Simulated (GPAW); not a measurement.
**A GW chain in GPAW: CaF2 (Fm-3m)**

Aim: the G0W0 gap of CaF2 (Fm-3m) on LDA, step by step.

Main program and level: GPAW 26.7.0; LDA and many-body steps on it, plane waves.

## 1. The structure

Symmetry: Fm-3m, No. 225, cubic system. Conventional cell: a = 5.462 Å, b = 5.462 Å, c = 5.462 Å, α = 90.00°, β = 90.00°, γ = 90.00°. Nearest to Ca lie 8 F at 2.37 Å. Nearest to F lie 4 Ca at 2.37 Å. Farther neighbours and most contacts between anions are not listed.

The cell and positions come from the Crystallography Open Database and are kept as given unless a step says otherwise.

## 2. Ground state

This step: GPAW 26.7.0; DFT, LDA, plane waves, PAW.

The ground-state density comes first.

run.py reads:

```python
import json
import numpy as np
from gpaw.mpi import world
from ase import Atoms
from gpaw import GPAW, PW, FermiDirac

atoms = Atoms(['Ca', 'F', 'F'],
    cell=[[0.0000000000, 2.7310000000, 2.7310000000],
      [2.7310000000, 0.0000000000, 2.7310000000],
      [2.7310000000, 2.7310000000, 0.0000000000]],
    scaled_positions=[[0.0000000000, 0.0000000000, 0.0000000000],
      [0.2500000000, 0.2500000000, 0.2500000000],
      [0.7500000000, 0.7500000000, 0.7500000000]],
    pbc=(True, True, True))
calc = GPAW(mode=PW(600),
    xc='LDA',
    kpts={'size': (8, 8, 8), 'gamma': True},
    occupations=FermiDirac(0.001),
    nbands=-7,
    convergence={'density': 1e-6, 'bands': -3},
    maxiter=100,
    txt='gs.txt')
atoms.calc = calc
res = {'energy': atoms.get_potential_energy()}
kpts = calc.get_ibz_k_points()
res['kpts'] = kpts
res['eigenvalues'] = [calc.get_eigenvalues(kpt=k) for k in range(len(kpts))]
res['n_electrons'] = calc.get_number_of_electrons()
calc.write('gs.gpw')

if world.rank == 0:
    with open('result.json', 'w') as f:
        json.dump(res, f, default=lambda x: x.tolist())
```

Command:

```console
mpirun -n 4 gpaw python run.py
```

Log:

```text
__  _  _
 | _ |_)|_||  |
 |__||  | ||/\| - 26.7.0

Input parameters:
  mode=PW(ecut=600.0),
  convergence={'density': 1e-06, 'bands': -3},
  kpts=MonkhorstPack(size=(8, 8, 8), gamma=True),
  maxiter=100,
  nbands=-7,
  occupations=Occupations(name='fermi-dirac', width=0.001, fixmagmom=False),
  xc=XC(name='LDA')
  [... matrices ...]
Diagonalizing LCAO Hamiltonian
Converting LCAO to pw mode

                    F

           F

       Ca

Atoms  # Å, Bohr magnetons
|   | symbol |        x |        y |        z |    initial magnetic moments |
| 0 |     Ca | 0.000000 | 0.000000 | 0.000000 | ( 0.0000,  0.0000,  0.0000) |
| 1 |      F | 1.365500 | 1.365500 | 1.365500 | ( 0.0000,  0.0000,  0.0000) |
| 2 |      F | 4.096500 | 4.096500 | 4.096500 | ( 0.0000,  0.0000,  0.0000) |

Unit cell  # Å
| periodic |        x |        y |        z |  lengths |    angles |
|      yes | 0.000000 | 2.731000 | 2.731000 | 3.862217 | 60.000000 |
|      yes | 2.731000 | 0.000000 | 2.731000 | 3.862217 | 60.000000 |
|      yes | 2.731000 | 2.731000 | 0.000000 | 3.862217 | 60.000000 |

Number of symmetries: 48
Symmetry operations  # r_c * U_cc + t_c -> r_c
|    | kind |            matrix            |
|  0 |  σ   |  1, 0, 0,  1, 0,-1,  1,-1, 0 |
|  1 |  C2  |  1, 0, 0,  1,-1, 0,  1, 0,-1 |
|  2 |  E   |  1, 0, 0,  0, 1, 0,  0, 0, 1 |
|  3 |  σ   |  1, 0, 0,  0, 0, 1,  0, 1, 0 |
|  4 |  C4  |  1, 0,-1,  1, 0, 0,  1,-1, 0 |
|  5 |  S6  |  1, 0,-1,  1,-1, 0,  1, 0, 0 |
|  6 |  σ   |  1, 0,-1,  0, 1,-1,  0, 0,-1 |
|  7 |  C3  |  1, 0,-1,  0, 0,-1,  0, 1,-1 |
|  8 |  S6  |  1,-1, 0,  1, 0, 0,  1, 0,-1 |
|  9 |  C4  |  1,-1, 0,  1, 0,-1,  1, 0, 0 |
| 10 |  C3  |  1,-1, 0,  0,-1, 1,  0,-1, 0 |
| 11 |  σ   |  1,-1, 0,  0,-1, 0,  0,-1, 1 |
| 12 |  σ   |  0, 1, 0,  1, 0, 0,  0, 0, 1 |
| 13 |  C4  |  0, 1, 0,  0, 1,-1, -1, 1, 0 |
| 14 |  C3  |  0, 1, 0,  0, 0, 1,  1, 0, 0 |
| 15 |  S6  |  0, 1, 0, -1, 1, 0,  0, 1,-1 |
| 16 |  C2  |  0, 1,-1,  1, 0,-1,  0, 0,-1 |
| 17 |  σ   |  0, 1,-1,  0, 1, 0, -1, 1, 0 |
| 18 |  S4  |  0, 1,-1,  0, 0,-1,  1, 0,-1 |
| 19 |  C4  |  0, 1,-1, -1, 1, 0,  0, 1, 0 |
| 20 |  C3  |  0, 0, 1,  1, 0, 0,  0, 1, 0 |
| 21 |  σ   |  0, 0, 1,  0, 1, 0,  1, 0, 0 |
| 22 |  S6  |  0, 0, 1,  0,-1, 1, -1, 0, 1 |
| 23 |  C4  |  0, 0, 1, -1, 0, 1,  0,-1, 1 |
| 24 |  S4  |  0, 0,-1,  1, 0,-1,  0, 1,-1 |
| 25 |  C3  |  0, 0,-1,  0, 1,-1,  1, 0,-1 |
| 26 |  C2  |  0, 0,-1,  0,-1, 0, -1, 0, 0 |
| 27 |  S6  |  0, 0,-1, -1, 0, 0,  0,-1, 0 |
| 28 |  S4  |  0,-1, 1,  1,-1, 0,  0,-1, 0 |
| 29 |  C4  |  0,-1, 1,  0, 0, 1, -1, 0, 1 |
| 30 |  C2  |  0,-1, 1,  0,-1, 0,  1,-1, 0 |
| 31 |  σ   |  0,-1, 1, -1, 0, 1,  0, 0, 1 |
| 32 |  C3  |  0,-1, 0,  1,-1, 0,  0,-1, 1 |
| 33 |  S6  |  0,-1, 0,  0, 0,-1, -1, 0, 0 |
| 34 |  S4  |  0,-1, 0,  0,-1, 1,  1,-1, 0 |
| 35 |  C2  |  0,-1, 0, -1, 0, 0,  0, 0,-1 |
| 36 |  C2  | -1, 1, 0,  0, 1, 0,  0, 1,-1 |
| 37 |  S6  | -1, 1, 0,  0, 1,-1,  0, 1, 0 |
| 38 |  S4  | -1, 1, 0, -1, 0, 1, -1, 0, 0 |
| 39 |  C3  | -1, 1, 0, -1, 0, 0, -1, 0, 1 |
| 40 |  S6  | -1, 0, 1,  0, 0, 1,  0,-1, 1 |
| 41 |  C2  | -1, 0, 1,  0,-1, 1,  0, 0, 1 |
| 42 |  C3  | -1, 0, 1, -1, 1, 0, -1, 0, 0 |
| 43 |  S4  | -1, 0, 1, -1, 0, 0, -1, 1, 0 |
| 44 |  C2  | -1, 0, 0,  0, 0,-1,  0,-1, 0 |
| 45 |  i   | -1, 0, 0,  0,-1, 0,  0, 0,-1 |
| 46 |  σ   | -1, 0, 0, -1, 1, 0, -1, 0, 1 |
| 47 |  C2  | -1, 0, 0, -1, 0, 1, -1, 1, 0 |

BZ-sampling:
  Number of BZ points: 512
  Number of IBZ points: 29

  Monkhorst-Pack size: [8, 8, 8]
  Monkhorst-Pack shift: [0.0625, 0.0625, 0.0625]

K-points  # in reciprocal-cell coordinates
|     |                                coordinates |     weight |
|   0 | (  0.00000000,   0.00000000,   0.00000000) | 0.00195312 |
|   1 | (  0.12500000,   0.12500000,   0.00000000) | 0.01171875 |
|   2 | (  0.12500000,   0.12500000,   0.12500000) | 0.01562500 |
|   3 | (  0.25000000,   0.12500000,   0.12500000) | 0.02343750 |
|   4 | (  0.25000000,   0.25000000,   0.00000000) | 0.01171875 |
|   5 | (  0.25000000,   0.25000000,   0.12500000) | 0.04687500 |
|   6 | (  0.25000000,   0.25000000,   0.25000000) | 0.01562500 |
|   7 | (  0.37500000,   0.25000000,  -0.37500000) | 0.04687500 |
|   8 | (  0.37500000,   0.25000000,   0.12500000) | 0.04687500 |
|   9 | (  0.37500000,   0.25000000,   0.25000000) | 0.04687500 |
| ... |                                            |            |
|  28 | (  0.50000000,   0.50000000,   0.50000000) | 0.00781250 |

Plane wave coefficients: 1380
Cutoff: 600.0 eV

Spin-components: 1 (collinear spins)
Bands:           19
Projectors:      15
Spin-degeneracy: 2
Datatype:        complex128

  Storage: CPU
  Wave functions: 12_016_208 bytes (3_004_052 per core)
  Projectors: 13_913_504 bytes (3_478_376 per core)
  [... matrices ...]
Parallelization:
  kpt:    4
  domain: 1
  band:   1

Density:
  Valence electrons: 24.0
  Components: 1
  Grid points: [24 24 24]
  Charge: 0.0  # |e|

Potential:
  Grid points: [24 24 24]

species:
  Ca:
    name:    Calcium
    Z:       20.0
    valence: 10
    core:    10
    charge:  0.0  # [|e|]
    compensation charges:
      type: gauss
      rc: 0.37  # [Å]
      lmax: 2
    cutoffs:
      filter: 2.10  # [Å]
      core: 1.17  # [Å]
    projectors
    | kind |    occ | energy [eV] | rcut [Å] |
    |   3s |  2.000 |     -46.826 |    1.175 |
    |   4s |  2.000 |      -3.864 |    1.175 |
    |   3p |  6.000 |     -27.986 |    1.154 |
    |    p |        |      -0.774 |    1.154 |
    |    d |        |       0.000 |    0.937 |

    Using partial waves for Ca as LCAO basis

  F:
    name:    Fluorine
    Z:       9.0
    valence: 7
    core:    2
    charge:  0.0  # [|e|]
    compensation charges:
      type: gauss
      rc: 0.20  # [Å]
      lmax: 2
    cutoffs:
      filter: 1.14  # [Å]
      core: 0.74  # [Å]
    projectors
    | kind |    occ | energy [eV] | rcut [Å] |
    |   2s |  2.000 |     -29.647 |    0.635 |
    |   2p |  5.000 |     -11.293 |    0.635 |
    |    s |        |      -2.435 |    0.635 |
    |    p |        |      15.918 |    0.635 |
    |    d |        |       0.000 |    0.635 |

    Using partial waves for F as LCAO basis

Reference energy: -23864.330439  # eV

eigensolver:
  PPCG
  Converge bands: -3
  niter=2

density mixing:
  MSR1-Mixer
  Pratt-step length: 0.05
  Maximum mixing coefficient: 0.75
  Old densities: 10
  SVD Regularization: 0.005
  Good broyden scale: 1.0
  Trust region scale: 1.0
  Backstep threshold: 4.0
  History deletion threshold: 6.0
  Fourier metric: weight=20.0, sigma=0.015

occupation numbers:
  Fermi-Dirac:
    width: 0.0010  # eV

poisson solver:
  ecut: 4800.0  # eV

xc functional:
  name: None

Initialization done in: 1.374 s

convergence criteria:
- Maximum integral of absolute [dens]ity change: 1e-06 electrons / valence electron
- Maximum [total energy] change in last 3 cyles: 0.0005 eV / valence electron
- Maximum integral of absolute [eigenst]ate change: 4e-08 eV^2 / valence electron
maximum number of iterations: 100

SCF iterations
|iter     |     time |      energy | eigst |  dens |
|iter:   1|  |  -19.734952 | +2.02 |       |
|iter:   2|  |  -19.535861 | +0.54 | -1.15 |
|iter:   3|  |  -18.936891 | -0.02 | -1.19 |
|iter:   4|  |  -18.930836 | -1.66 | -1.62 |
|iter:   5|  |  -18.931596c| -3.02 | -1.91 |
|iter:   6|  |  -18.931620c| -4.94 | -3.03 |
|iter:   7|  |  -18.931625c| -5.99 | -3.37 |
|iter:   8|  |  -18.931625c| -7.50c| -4.77 |
|iter:   9|  |  -18.931625c| -7.95c| -5.15 |
|iter:  10|  |  -18.931625c| -8.90c| -6.13c|

Converged in 10 steps
SCF loop duration: 4.281 s (0.428 s/step)
Energy contributions relative to reference atoms: (reference = -23864.330439)
  [... matrices ...]
Energy contributions:
  Kinetic:          17.216311
  Coulomb:         -16.401579
  Zero:             -0.237296
  External:          0.000000
  Xc:              -19.509061
  Entropy:          -0.000000
  Spinorbit:         0.000000
  ----------------------------
  Free energy:     -18.931625
  Extrapolated:    -18.931625

dipole moment: (-18.080940, -18.080940, -18.080940)  # |e|*Ang

Fermi level: 2.933
Eigenvalues  # (at kpt = [0.000, 0.000, 0.000])
| band index |      eig [eV] | occ [0-2] |
|          0 |       -34.970 |     2.000 |
|        ... |               |           |
|          4 |       -16.186 |     2.000 |
|          5 |       -16.186 |     2.000 |
|          6 |        -1.611 |     2.000 |
|          7 |        -1.611 |     2.000 |
|          8 |        -1.611 |     2.000 |
|          9 |         0.282 |     2.000 |
|         10 |         0.282 |     2.000 |
|         11 |         0.282 |     2.000 |
|         12 |         7.441 |     0.000 |
|         13 |         9.557 |     0.000 |
|         14 |         9.557 |     0.000 |
|         15 |        11.679 |     0.000 |
|         16 |        11.679 |     0.000 |
|         17 |        11.679 |     0.000 |
|         18 |        17.012 |     0.000 |

Gap: 6.897 eV
Transition (v -> c):
  (s=0, k=24, n=11, [0.50, 0.50, 0.00]) -> (s=0, k=0, n=12, [0.00, 0.00, 0.00])
Direct/indirect transitions are different
Direct gap: 7.159 eV
Transition at: (s=0, k=0, n=11, [0.00, 0.00, 0.00])
# Writing to gs.gpw (mode='')
  [... matrices ...]
```

The job ended after 7.5 s (4 MPI ranks of Arm Neoverse V1, shared host; peak memory 0.64 GiB; 29 s of CPU time).

Numbers from this step:

* total energy: -18.93 eV
* gap: 6.897 eV
* k of the valence top: 0.5, 0.5, 0
* k of the conduction bottom: 0, 0, 0
* least direct gap: 7.159 eV

The gap is indirect, with the least direct gap 0.26 eV higher.

## 3. Bands along the symmetry lines

The cheap functional maps the bands first; the places of the edges decide which points the dearer methods must see.

run.py reads:

```python
import json
import numpy as np
from gpaw.mpi import world
from gpaw import GPAW

path = [[0.000000, 0.000000, 0.000000],
    [0.062500, 0.000000, 0.062500],
    [0.125000, 0.000000, 0.125000],
    [0.187500, 0.000000, 0.187500],
    [0.250000, 0.000000, 0.250000],
    [0.312500, 0.000000, 0.312500],
    [0.375000, 0.000000, 0.375000],
    [0.437500, 0.000000, 0.437500],
    [0.500000, 0.000000, 0.500000],
    [0.515625, 0.031250, 0.515625],
    [0.531250, 0.062500, 0.531250],
    [0.546875, 0.093750, 0.546875],
    [0.562500, 0.125000, 0.562500],
    [0.578125, 0.156250, 0.578125],
    [0.593750, 0.187500, 0.593750],
    [0.609375, 0.218750, 0.609375],
    [0.625000, 0.250000, 0.625000],
    [0.375000, 0.375000, 0.750000],
    [0.328125, 0.328125, 0.656250],
    [0.281250, 0.281250, 0.562500],
    [0.234375, 0.234375, 0.468750],
    [0.187500, 0.187500, 0.375000],
    [0.140625, 0.140625, 0.281250],
    [0.093750, 0.093750, 0.187500],
    [0.046875, 0.046875, 0.093750],
    [0.000000, 0.000000, 0.000000],
    [0.062500, 0.062500, 0.062500],
    [0.125000, 0.125000, 0.125000],
    [0.187500, 0.187500, 0.187500],
    [0.250000, 0.250000, 0.250000],
    [0.312500, 0.312500, 0.312500],
    [0.375000, 0.375000, 0.375000],
    [0.437500, 0.437500, 0.437500],
    [0.500000, 0.500000, 0.500000],
    [0.500000, 0.468750, 0.531250],
    [0.500000, 0.437500, 0.562500],
    [0.500000, 0.406250, 0.593750],
    [0.500000, 0.375000, 0.625000],
    [0.500000, 0.343750, 0.656250],
    [0.500000, 0.312500, 0.687500],
    [0.500000, 0.281250, 0.718750],
    [0.500000, 0.250000, 0.750000],
    [0.500000, 0.218750, 0.718750],
    [0.500000, 0.187500, 0.687500],
    [0.500000, 0.156250, 0.656250],
    [0.500000, 0.125000, 0.625000],
    [0.500000, 0.093750, 0.593750],
    [0.500000, 0.062500, 0.562500],
    [0.500000, 0.031250, 0.531250],
    [0.500000, 0.000000, 0.500000]]
calc = GPAW('gs.gpw').fixed_density(kpts=path,
    symmetry='off',
    nbands=22,
    convergence={'bands': 18},
    txt='bands.txt')
res = {}
kpts = calc.get_ibz_k_points()
res['kpts'] = kpts
res['eigenvalues'] = [calc.get_eigenvalues(kpt=k) for k in range(len(kpts))]
res['n_electrons'] = calc.get_number_of_electrons()

if world.rank == 0:
    with open('result.json', 'w') as f:
        json.dump(res, f, default=lambda x: x.tolist())
```

Command:

```console
mpirun -n 4 gpaw python run.py
```

Log:

```text
Diagonalizing LCAO Hamiltonian
Converting LCAO to pw mode
convergence criteria:
- Maximum integral of absolute [eigenst]ate change: 4e-08 eV^2 / valence electron
maximum number of iterations: 100

SCF iterations
|iter     |     time |      energy | eigst |  dens |
|iter:   1|  |             | +2.37 |       |
|iter:   2|  |             | +1.30 |       |
|iter:   3|  |             | -0.40 |       |
|iter:   4|  |             | -1.97 |       |
|iter:   5|  |             | -3.68 |       |
|iter:   6|  |             | -5.08 |       |
|iter:   7|  |             | -6.71 |       |
|iter:   8|  |             | -7.81c|       |
SCF steps: 8
  __  _  _
 | _ |_)|_||  |
 |__||  | ||/\| - 26.7.0

Input parameters:
  mode=PW(ecut=600.0),
  convergence={'bands': 18},
  gpts=array([24, 24, 24]),
  kpts=KPoints(kpts=array([[0.      , 0.      , 0.      ],
         [0.0625  , 0.      , 0.0625  ],
         [0.125   , 0.      , 0.125   ],
         [0.1875  , 0.      , 0.1875  ],
[...]
[0.515625, 0.03125 , 0.515625],
[...]
[0.546875, 0.09375 , 0.546875],
[...]
[0.578125, 0.15625 , 0.578125],
[...]
[0.609375, 0.21875 , 0.609375],
[...]
[0.328125, 0.328125, 0.65625 ],
[...]
[0.234375, 0.234375, 0.46875 ],
[...]
[0.140625, 0.140625, 0.28125 ],
[...]
[0.046875, 0.046875, 0.09375 ],
[...]
[0.5     , 0.0625  , 0.5625  ],
         [0.5     , 0.03125 , 0.53125 ],
         [0.5     , 0.      , 0.5     ]])),
  maxiter=100,
  nbands=22,
  occupations=Occupations(name='fermi-dirac', width=0.001, fixmagmom=False),
  parallel={},
  symmetry=Symmetry(point_group=False, time_reversal=False),
  xc=XC(name='LDA')
```

Wall time 9.1 s (4 MPI ranks); peak memory 0.69 GiB; 36 s of CPU time.

This step gave:

```yaml
gap: 6.897 eV
k_of_the_valence_top: 0.5, 0, 0.5
k_of_the_conduction_bottom: 0, 0, 0
least_direct_gap: 7.159 eV
```

The gap is 6.897 eV, as in the run before at this level.

The electronic bands at the labelled points (eV, zero at the top of the highest filled band):

```tsv
point	band 9	band 10	band 11	band 12	band 13	band 14	band 15	band 16
Γ	-2.16	-0.26	-0.26	-0.26	6.90	9.01	9.01	11.13
halfway	-1.68	-1.17	-0.26	-0.26	8.34	9.19	9.45	10.39
X	-1.69	-0.37	-0.37	0.00	7.88	9.39	9.97	10.77
halfway	-1.65	-0.44	-0.38	-0.02	7.95	9.44	9.88	10.53
U	-1.54	-0.65	-0.45	-0.10	8.14	9.58	9.68	10.21
jump to K	-1.54	-0.65	-0.45	-0.10	8.14	9.58	9.68	10.21
halfway	-1.38	-1.23	-0.83	-0.23	8.48	9.11	9.37	10.46
Γ	-2.16	-0.26	-0.26	-0.26	6.90	9.01	9.01	11.13
halfway	-1.72	-0.85	-0.52	-0.52	8.23	9.13	9.13	10.73
L	-1.33	-1.28	-0.86	-0.86	9.23	9.23	9.62	10.30
halfway	-1.31	-0.99	-0.51	-0.44	8.49	9.41	9.72	10.17
W	-1.07	-1.07	-0.28	-0.09	8.21	9.61	9.80	9.80
halfway	-1.52	-0.58	-0.33	-0.04	8.02	9.49	9.81	10.34
X	-1.69	-0.37	-0.37	0.00	7.88	9.39	9.97	10.77
```

## 4. Empty states on the mesh, 4×4×4 mesh, 102 bands

The sums over transitions need many empty states on a uniform mesh; this step solves for them.

run.py reads:

```python
import json
import numpy as np
from gpaw.mpi import world
from gpaw import GPAW

calc = GPAW('gs.gpw').fixed_density(kpts={'size': (4, 4, 4), 'gamma': True},
    parallel={'domain': 1, 'band': 1},
    txt='nscf.txt')
calc.diagonalize_full_hamiltonian(nbands=102)
calc.write('full.gpw', mode='all')
res = {}
kpts = calc.get_ibz_k_points()
res['kpts'] = kpts
res['eigenvalues'] = [calc.get_eigenvalues(kpt=k) for k in range(len(kpts))]
res['n_electrons'] = calc.get_number_of_electrons()

if world.rank == 0:
    with open('result.json', 'w') as f:
        json.dump(res, f, default=lambda x: x.tolist())
```

Command:

```console
mpirun -n 4 gpaw python run.py
```

Log:

```text
Diagonalizing LCAO Hamiltonian
Converting LCAO to pw mode
convergence criteria:
- Maximum integral of absolute [eigenst]ate change: 4e-08 eV^2 / valence electron
maximum number of iterations: 100

SCF iterations
|iter     |     time |      energy | eigst |  dens |
|iter:   1|  |             | +2.11 |       |
|iter:   2|  |             | +0.92 |       |
|iter:   3|  |             | +0.31 |       |
[...]
|iter:   8|  |             | -6.16 |       |
|iter:   9|  |             | -7.27 |       |
|iter:  10|  |             | -8.18c|       |
SCF steps: 10
  __  _  _
 | _ |_)|_||  |
 |__||  | ||/\| - 26.7.0

Input parameters:
  mode=PW(ecut=600.0),
  convergence={'density': 1e-06, 'bands': -3},
  gpts=array([24, 24, 24]),
  kpts=MonkhorstPack(size=(4, 4, 4), gamma=True),
  maxiter=100,
  nbands=19,
  occupations=Occupations(name='fermi-dirac', width=0.001, fixmagmom=False),
  parallel={'domain': 1, 'band': 1},
  xc=XC(name='LDA')
Matrix size: 1363x1363
# Writing to full.gpw (mode='all')
  [... matrices ...]

timing:  # [seconds]
  Total: 5.730  # ━━━━━━━━━━━━━━━━━━━━━━━━━━━━━━━━━━━━━━━━━━━━━━━━━━━━━━━━━━━
```

Run time: 10 s. Hardware: 4 MPI ranks; peak memory 1.2 GiB.

Numbers from this step:

```yaml
gap: 6.897 eV
k_of_the_valence_top: 0.5, 0.5, 0
k_of_the_conduction_bottom: 0, 0, 0
least_direct_gap: 7.159 eV
k_points_computed: 8
lowest_point_of_the_top_converged_band_above_the_valence_top: 92.0902 eV
```

On this mesh the gap is 6.897 eV.

[end of part 1 of 2]

[Paths, hosts, dates, memory and timing lines, banners, echoed tables and standing remarks are left out of the program output.]

[Logs are printed without paths, hosts, clocks, repeated set-up lines and the standing remarks that a program may print on its own settings, such as how far it seeks lower states.]

[Runs of the session that timed out or met a known fault of the program may be left out.]

[Hosts, paths, dates, database ids (printed as entryN), source tags and the programs' standing remarks are cut or masked in the printed files.]
